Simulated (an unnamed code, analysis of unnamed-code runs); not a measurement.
**monolayer Bi with a O adatom (hollow): binding, spin and levels**

What does the O adatom (hollow) do on monolayer Bi: height, moment, energy and levels? Model: a cell of 18 host atoms with 1 O put in.

Main program and level: unnamed code; plane-wave PAW DFT, PBE; supercells relaxed in a periodic cell with vacuum, the primitive cell and the final single points with the Coulomb interaction cut along the normal.

The database entry behind the starting cell lists a temperature near 78 K, so it need not match the best structure at ambient conditions.

### Step 1. Set-up

The cell holds 19 atoms: 18 Bi and 1 O. Cell: a = 13.028 Å, b = 13.028 Å, c = 35.000 Å, α = 90.0°, β = 90.0°, γ = 120.0°. It derives from Bi (Bi monolayer (from R-3m)), repeated 3×3×1. Vacuum lies along c. Nearest the centre at fractional (0.778, 0.556, 0.552): O19 at 0.00 Å, Bi15 at 2.69 Å, Bi3 at 2.69 Å, Bi13 at 2.69 Å, Bi18 at 3.68 Å, Bi10 at 3.68 Å, Bi16 at 3.68 Å, Bi5 at 5.11 Å.

Structure file:

```xyz
19
Lattice="13.0282 0.0000 0.0000 -6.5141 11.2828 0.0000 0.0000 0.0000 35.0000" Properties=species:S:1:pos:R:3
Bi   -2.1714    3.7609   18.3621
Bi    2.1714    1.2536   16.6379
Bi   -4.3427    7.5219   18.3621
Bi    0.0000    5.0146   16.6379
Bi   -6.5141   11.2828   18.3621
Bi   -2.1714    8.7755   16.6379
Bi    2.1714    3.7609   18.3621
Bi    6.5141    1.2536   16.6379
Bi    0.0000    7.5219   18.3621
Bi    4.3427    5.0146   16.6379
Bi   -2.1714   11.2828   18.3621
Bi    2.1714    8.7755   16.6379
Bi    6.5141    3.7609   18.3621
Bi   10.8569    1.2536   16.6379
Bi    4.3427    7.5219   18.3621
Bi    8.6855    5.0146   16.6379
Bi    2.1714   11.2828   18.3621
Bi    6.5141    8.7755   16.6379
O     6.5141    6.2682   19.3355
```

The cell's shortest repeat is 13.0 Å.

### Step 2. The perfect sheet

One layer is cut from the bulk crystal and relaxed, atoms and in-plane cell, with the Coulomb interaction cut along the normal so that the layer doesn't feel its images.

cell/input.yaml reads:

```yaml
crystal:
  lattice:
    - [4.535, 0.0, 0.0]
    - [-2.2675, 3.927425, 0.0]
    - [0.0, 0.0, 25.590952]
  atoms:
    - { symbol: Bi, position: [0.0, 1.0, 0.5310843] }
    - { symbol: Bi, position: [0.6666667, 0.3333333, 0.4689157] }
  periodic: [true, true, false]
basis:
  ecutwfc: 420
  xc_grid: 2
hamiltonian:
  xc: pbe
kpoints:
  mp_grid: { grid: [8, 8, 1] }
scf:
  occupations: { method: fermi_dirac, width: 0.02 }
  max_iter: 60
relax:
  f_tol: 0.005
  max_steps: 60
  cell: {}
output:
  forces: true
checkpoint:
  write: "../cell.run"
  compress: false
  write_wavefunctions: false
  write_every: 100000
```

Run with:

```bash
$ dft run input.yaml --threads 4 --pin off --max-ram 10362MiB --backend cpu --events-out ev --progress --plain --runs-dir out
```

Numbers of over 12 decimals in the logs are rounded to 6 here.

Output:

```text
[... repeated set-up lines and file paths are left out, and long positions are rounded to six places ...]
Warning: crystal.periodic: the lattice vector that does not repeat stood 0.000° off the slab's normal, 25.591 Å along it as the deck builds it. [...]
crystal.periodic: the lattice vector that does not repeat stood 0.000° off the slab's normal, 25.591 Å along it as the deck builds it. [...]
Engine: dft, aarch64-unknown-linux-gnu
Pseudopotentials: kind: paw
Pseudopotential: Bi, paw, valence charge 15, recommended cutoff 420 eV (normal), Bi.paw
Functional definition: PBE
  parameter kappa = 0.804
  parameter beta = 0.066725
  exchange = pbe_x(kappa = kappa, mu = beta*pi^2/3)
  correlation = pbe_c(beta = beta)
Crystal: 2 atoms, lattice volume = 480.571 Å³
Basis set: ecut = 420 eV, 9373 PW (Γ), exchange–correlation on 64×64×384 points (8 copies of the dense FFT grid, shifted against one another)
Bands: 19, of which v1, the nominal top of the filled ones, is band 15 counted from 1 (14 counted from 0)
Symmetry: 12 space group operations
Space group: P-3m1 (ITA 164), of the structure as read, at distance tolerance 7.8e-5 Å
k-points: 10 of 64
Non-local potential: Bi, projectors of the file, l = 0: 2, l = 1: 2, l = 2: 2, l = 3: 2
PAW form: soft (Blöchl's): semilocal exchange-correlation on the pseudo side does not see the compensation charge
PAW one-centre angular grid: Bi, 590 points (default); XC on 64 Gauss nodes
Initial density: superposition of atomic densities (neutral atoms: chi_scale 0, normalization atom), corrected by the library's trained network
Initial wavefunctions: pseudopotential atomic-orbital guess
Functional: x = pbe(κ = 0.804, μ = 0.219515), c = pbe(β = 0.066725)
SCF iter   1: F=—  HF=-24792.809574 eV  |F-HF|=—  |Δ(HF+E_count)|=         —  Δρ=5.00e-4  dr2=3.00e-3  ethr=1.77e-3  ⟨swp⟩=12.9  Hψ=1477  notcnv=0
preconditioner: auto → Resta (q_TF=auto, 1.718 Å⁻¹)  ε∞=1.5  [insulator: Δε(μ)=0.432 eV  Ē_g=7.581 eV  σ=0.020 eV  W_gap=1.00  n_scr=44 (ndim 8)  ℏωp=5.2 eV  f_vac=0.780  D(μ)=0.00/eV (n_scr^D=0)  ε∞_Penn≈1.5  vacuum switching on, ρ_ref=4.2e-3 e/Å³]
SCF iter   2: F=—  HF=-24792.810958 eV  |F-HF|=—  |Δ(HF+E_count)|=   1.38e-3  Δρ=2.68e-4  dr2=4.33e-4  ethr=9.99e-6  ⟨swp⟩=5.1  Hψ=630  notcnv=0
SCF iter   3: F=—  HF=-24792.812192 eV  |F-HF|=—  |Δ(HF+E_count)|=   1.23e-3  Δρ=1.11e-4  dr2=8.96e-5  ethr=1.44e-6  ⟨swp⟩=3.9  Hψ=347  notcnv=0
SCF iter   4: F=—  HF=-24792.812607 eV  |F-HF|=—  |Δ(HF+E_count)|=   4.15e-4  Δρ=1.73e-5  dr2=1.26e-6  ethr=2.99e-7  ⟨swp⟩=3.6  Hψ=325  notcnv=0
iter 5 did not close the SCF: its close was put off for the readings that it lacked (scf_convergence_deferred on its scf_iter line)
[...]
relax step   2: F+E_penalty+E_count = -24792.81025996 eV  Δ(F+E_penalty+E_count) = +2.352e-3 eV  max|allowed force component| = 8.702e-1 eV/Å  Δτ_max = 0.1145 Å  P = -1.231 N/m  Ω = 459.299 Å³  energy of the carried Pulay correction = +5.725e-4 eV  fix = [c, alpha, beta]  (6 SCF iters, dr2 threshold 2.00e-7 eV, rejected (line search))
[...]
relax step   5: F+E_penalty+E_count = -24792.88227154 eV  Δ(F+E_penalty+E_count) = -3.983e-3 eV  max|allowed force component| = 5.103e-3 eV/Å  Δτ_max = 0.0025 Å  P = -0.067 N/m  Ω = 442.552 Å³  energy of the carried Pulay correction = +1.042e-3 eV  fix = [c, alpha, beta]  reactions: c -0.000 N/m  (4 SCF iters, dr2 threshold 2.00e-7 eV, accepted)
[...]
relax step   7: F+E_penalty+E_count = -24792.88133998 eV  Δ(F+E_penalty+E_count) = +1.120e-3 eV  max|allowed force component| = 1.670e-3 eV/Å  Δτ_max = 0.0000 Å  P = +0.002 N/m  Ω = 440.689 Å³  fix = [c, alpha, beta]  reactions: c +0.000 N/m  stress off target by 1.74e-3 N/m on what of the cell is left free  SCF on the basis re-selected at this cell (its energy is not comparable with the rows above)  (6 SCF iters)
basis re-selected at this cell: Δ(F+E_penalty+E_count) = +1.120e-3 eV, ΔP = -0.001 N/m vs the last step (what re-selecting the basis moved, of the pressure what is left beyond the Pulay correction that the steps carried, after the strain that the cell walked [...]
SCF converged after 6 iterations
Free energy (F): -24792.881340 eV
Harris-Foulkes:  -24792.881340 eV  (|F-HF|=2.55e-11)
Internal energy: -24792.881340 eV  (E = F + TS)
E sigma→0 (E₀):  -24792.881340 eV
Entropy (-TS):   -0.000000 eV (-0.000 meV/atom)
Fermi energy:    -3.879998 eV
--- Per-component energies (eV) ---
  E_band       = -624.220227
  E_kinetic    = 604.088990
  E_local      = -31108.323299  (includes V_loc(G=0)·N_el)
  E_nonlocal   = 1118.361783
  E_hartree    = 14810.253873
  E_xc         = -301.060061
  E_vxc        = -286.448071  (∫ρ·V_xc dr)
  E_paw        = -21326.632269  (= ΣΔE_a)
  E_vpaw       = -572.406512  (= ΣTr[D̂ρ^β])
  E_aug_tail   = -0.000874  (compensation charges beyond the density's cutoff)
  E_ewald      = 11410.430517
  E_smearing   = -0.000000  (= −TS)
  E_closure    = -0.000000  (closes the sum)
  Σ components = -24792.881340   (vs F -24792.881340, Δ=0.00e0)
--- Forces (eV/Å), atoms counted from 1 ---
  atom   1  Bi     0.00000000     0.00000000     0.00167006
  atom   2  Bi     0.00000000    -0.00000000    -0.00167006
  max |Σ_I F_I| component: 0.00e0 eV/Å
--- 2D stress c σ (N/m, compression-positive) ---
        0.001743      -0.000000       0.000000
       -0.000000       0.001743       0.000000
        0.000000       0.000000       0.000000
  P = ½ c Tr σ = 0.0017 N/m
--- Relaxed structure (6 steps of the walk, 5 accepted, 1 SCFs on fresh bases) ---
  F+E_penalty+E_count = -24792.88133998 eV   max|allowed force component| = 1.670e-3 eV/Å   (the final SCF, on the basis selected at the relaxed cell)
  cell:  # Å, volume = 440.6891 Å³
    - [4.342747, 0.0, 0]
    - [-2.171373, 3.760929, 0]
    - [0, 0, 26.981907]
  atoms:
    - { symbol: Bi, position: [0, 1.0, 0.506177] }
    - { symbol: Bi, position: [0.666667, 0.333333, 0.442272] }
```

Run time: 8.6 s. Hardware: 4 threads of Arm Neoverse V2, shared host; peak memory 0.7 GiB; 32 s of CPU time.

The in-plane vectors went from 4.535 and 4.535 Å, as in the bulk, to 4.343 and 4.343 Å; the layer is 1.72 Å thick between its outer atoms.

### Step 3. Does the sheet stay flat and symmetric?

The defect-free supercell is relaxed from atoms displaced by 0.08 Å at random. A buckling or a charge-density wave of the sheet itself would otherwise be counted to the defect.

pristine.relax/input.yaml reads:

```yaml
crystal:
  lattice:
    - [13.0282401802, 0.0, 0.0]
    - [-6.5141200901, 11.2827869627, 0.0]
    - [0.0, 0.0, 14.0]
  atoms:
    - { symbol: Bi, position: [0.0, 0.3333333333, 0.5615810364] }
    - { symbol: Bi, position: [0.2222222222, 0.1111111111, 0.4384189636] }
    - { symbol: Bi, position: [0.0, 0.6666666667, 0.5615810364] }
    - { symbol: Bi, position: [0.2222222222, 0.4444444444, 0.4384189636] }
[... 8 atom lines left out ...]
    - { symbol: Bi, position: [0.6666666667, 0.3333333333, 0.5615810364] }
    - { symbol: Bi, position: [0.8888888889, 0.1111111111, 0.4384189636] }
    - { symbol: Bi, position: [0.6666666667, 0.6666666667, 0.5615810364] }
    - { symbol: Bi, position: [0.8888888889, 0.4444444444, 0.4384189636] }
    - { symbol: Bi, position: [0.6666666667, 1.0, 0.5615810364] }
    - { symbol: Bi, position: [0.8888888889, 0.7777777778, 0.4384189636] }
basis:
  ecutwfc: 420
  xc_grid: 2
hamiltonian:
  xc: pbe
kpoints:
  mp_grid: { grid: [2, 2, 1] }
scf:
  occupations: { method: fermi_dirac, width: 0.01 }
  max_iter: 60
output:
  forces: true
relax:
  f_tol: 0.015
  max_steps: 100
  random_displacement: { amplitude: 0.08, seed: 500 }
```

Output:

```text
[...]
Crystal: 18 atoms, lattice volume = 2057.928 Å³
Basis set: ecut = 420 eV, 40187 PW (Γ), exchange–correlation on 180×180×192 points (8 copies of the dense FFT grid, shifted against one another)
Bands: 162, of which v1, the nominal top of the filled ones, is band 135 counted from 1 (134 counted from 0)
Symmetry: 1 space group operations
k-points: 4
[...]
SCF iter   1: F=—  HF=-223135.391452 eV  |F-HF|=—  |Δ(HF+E_count)|=         —  Δρ=7.46e-4  dr2=1.59e-2  ethr=1.77e-3  ⟨swp⟩=7.0  Hψ=2600  notcnv=0
[...]
SCF iter   7: F=-223135.431978 eV  HF=-223135.431976 eV  |F-HF|=1.89e-6  |Δ(HF+E_count)|=   2.36e-6  Δρ=5.52e-6  dr2=1.15e-6  ethr=2.08e-9  ⟨swp⟩=3.0  Hψ=2065  notcnv=0
SCF 1 converged in 7 iterations: F = -223135.431978 eV  dr2 = 1.15e-6
[...]
atom  16  Bi    -0.00575429    -0.00014344    -0.00893884
  atom  17  Bi     0.00286883     0.00012218     0.00457922
  atom  18  Bi     0.00163604    -0.00454695     0.00232756
  max |Σ_I F_I| component: 5.20e-5 eV/Å
--- Relaxed structure (4 steps of the walk, 4 accepted, 0 SCFs on fresh bases) ---
  F+E_penalty+E_count = -223135.77118134 eV   max|allowed force component| = 1.469e-2 eV/Å
  atoms:
    - { symbol: Bi, position: [0.000546, 0.334251, 0.563153] }
    - { symbol: Bi, position: [0.222909, 0.111676, 0.441131] }
    - { symbol: Bi, position: [-1.592051011783946e-5, 0.667570, 0.561073] }
    - { symbol: Bi, position: [0.223044, 0.445286, 0.440418] }
    - { symbol: Bi, position: [-0.000573, 0.999663, 0.562603] }
    - { symbol: Bi, position: [0.223681, 0.779098, 0.439927] }
    - { symbol: Bi, position: [0.334108, 0.334316, 0.563614] }
    - { symbol: Bi, position: [0.555578, 0.111474, 0.441151] }
[...]
- { symbol: Bi, position: [0.667631, 0.667260, 0.560518] }
    - { symbol: Bi, position: [0.889251, 0.444352, 0.439311] }
    - { symbol: Bi, position: [0.666869, 0.999778, 0.563165] }
    - { symbol: Bi, position: [0.889848, 0.779234, 0.437487] }
[key lines of the parts left out:]
SCF converged after 4 iterations
Free energy (F): -223135.771181 eV
Fermi energy:    0.352477 eV
```

Wall time 55 s (4 threads); peak memory 5.6 GiB.

A first try of the k-points missed the dense mesh's energy by 168 meV an atom, so the mesh was refined. At a 2×2×1 Γ-centred mesh the symmetric supercell lies within 9 meV an atom of the primitive cell's dense mesh.

It returns to the energy of the symmetric cell, so the symmetric sheet is kept as the host.

### Step 4. Band edges against the vacuum level

With the interaction cut along the normal, the potential far from the sheet is the zero of energy, so band edges and defect states of different cells share one scale, as long as a cell has no dipole along the normal.

host/input.yaml reads:

```yaml
crystal:
  lattice:
    - [4.3427467267, 0.0, 0.0]
    - [-2.1713733634, 3.7609289876, 0.0]
    - [0.0, 0.0, 35.0]
  atoms:
    - { symbol: Bi, position: [0.0, 1.0, 0.5246324146] }
    - { symbol: Bi, position: [0.6666666667, 0.3333333333, 0.4753675854] }
  periodic: [true, true, false]
basis:
  ecutwfc: 420
  xc_grid: 2
hamiltonian:
  xc: pbe
kpoints:
  mp_grid: { grid: [6, 6, 1] }
  band_path: { path: [VBM, CBM], npoints: 1 }
scf:
  occupations: { method: fixed }
  max_iter: 60
output:
  forces: true
  eigenvalues: true
  write_potential: true
  volumetric_format: npy
```

Output:

```text
[...]
Crystal: 2 atoms, lattice volume = 571.647 Å³
Basis set: ecut = 420 eV, 11259 PW (Γ), exchange–correlation on 60×60×480 points (8 copies of the dense FFT grid, shifted against one another)
Bands: 19, of which v1, the nominal top of the filled ones, is band 15 counted from 1 (14 counted from 0)
Symmetry: 12 space group operations
[...]
k-points: 7 of 36
[...]
SCF iter   1: F=—  HF=-24792.860059 eV  |F-HF|=—  |Δ(HF+E_count)|=         —  Δρ=4.43e-4  dr2=1.50e-3  ethr=1.77e-3  ⟨swp⟩=7.7  Hψ=710  notcnv=0  defer=11
[...]
SCF iter   6: F=-24792.863442 eV  HF=-24792.863442 eV  |F-HF|=2.28e-8  |Δ(HF+E_count)|=   1.46e-7  Δρ=8.07e-7  dr2=4.43e-9  ethr=3.33e-10  ⟨swp⟩=31.3  Hψ=1842  notcnv=0
SCF 1 converged in 6 iterations: F = -24792.863442 eV  dr2 = 4.43e-9
[...]
NSCF: frozen V_eff on 7 k-points
[...]
SCF converged after 6 iterations
Free energy (F): -24792.863442 eV
[...]
Internal energy: -24792.863442 eV  (E = F + TS)
E sigma→0 (E₀):  -24792.863442 eV
Fermi energy:    -4.159628 eV
[...]
--- Forces (eV/Å), atoms counted from 1 ---
  atom   1  Bi     0.00000000    -0.00000000    -0.01227826
  atom   2  Bi    -0.00000000     0.00000000     0.01227826
  max |Σ_I F_I| component: 1.73e-18 eV/Å
--- Band table (eV; the first three rows and the last of 7) ---
[...]
[... further k-points left out ...]
```

Run time: 3.1 s. Hardware: 4 threads; peak memory 0.74 GiB.

Reading the cycles: dr2 is the Hartree energy of the density residual (eV), the measure of convergence; HF is the Harris–Foulkes estimate of the energy, which meets the free energy F at convergence.

The band edges were searched for over the zone, on the density of this mesh. The valence top lies 4.16 eV and the conduction bottom 3.59 eV below the vacuum level: a gap of 0.57 eV.

(Continued in part 2 of 3.)

[Logs are printed without paths, hosts, clocks, repeated set-up lines and the standing remarks that a program may print on its own settings, such as how far it seeks lower states.]

[Hosts, paths, dates, database ids (printed as entryN), source tags and the programs' standing remarks are cut or masked in the printed files.]

[Maps of the electrostatic potential energy from the unnamed code leave out the sawtooth potential of an applied field or a dipole correction, so their vacuum need not be flat.]
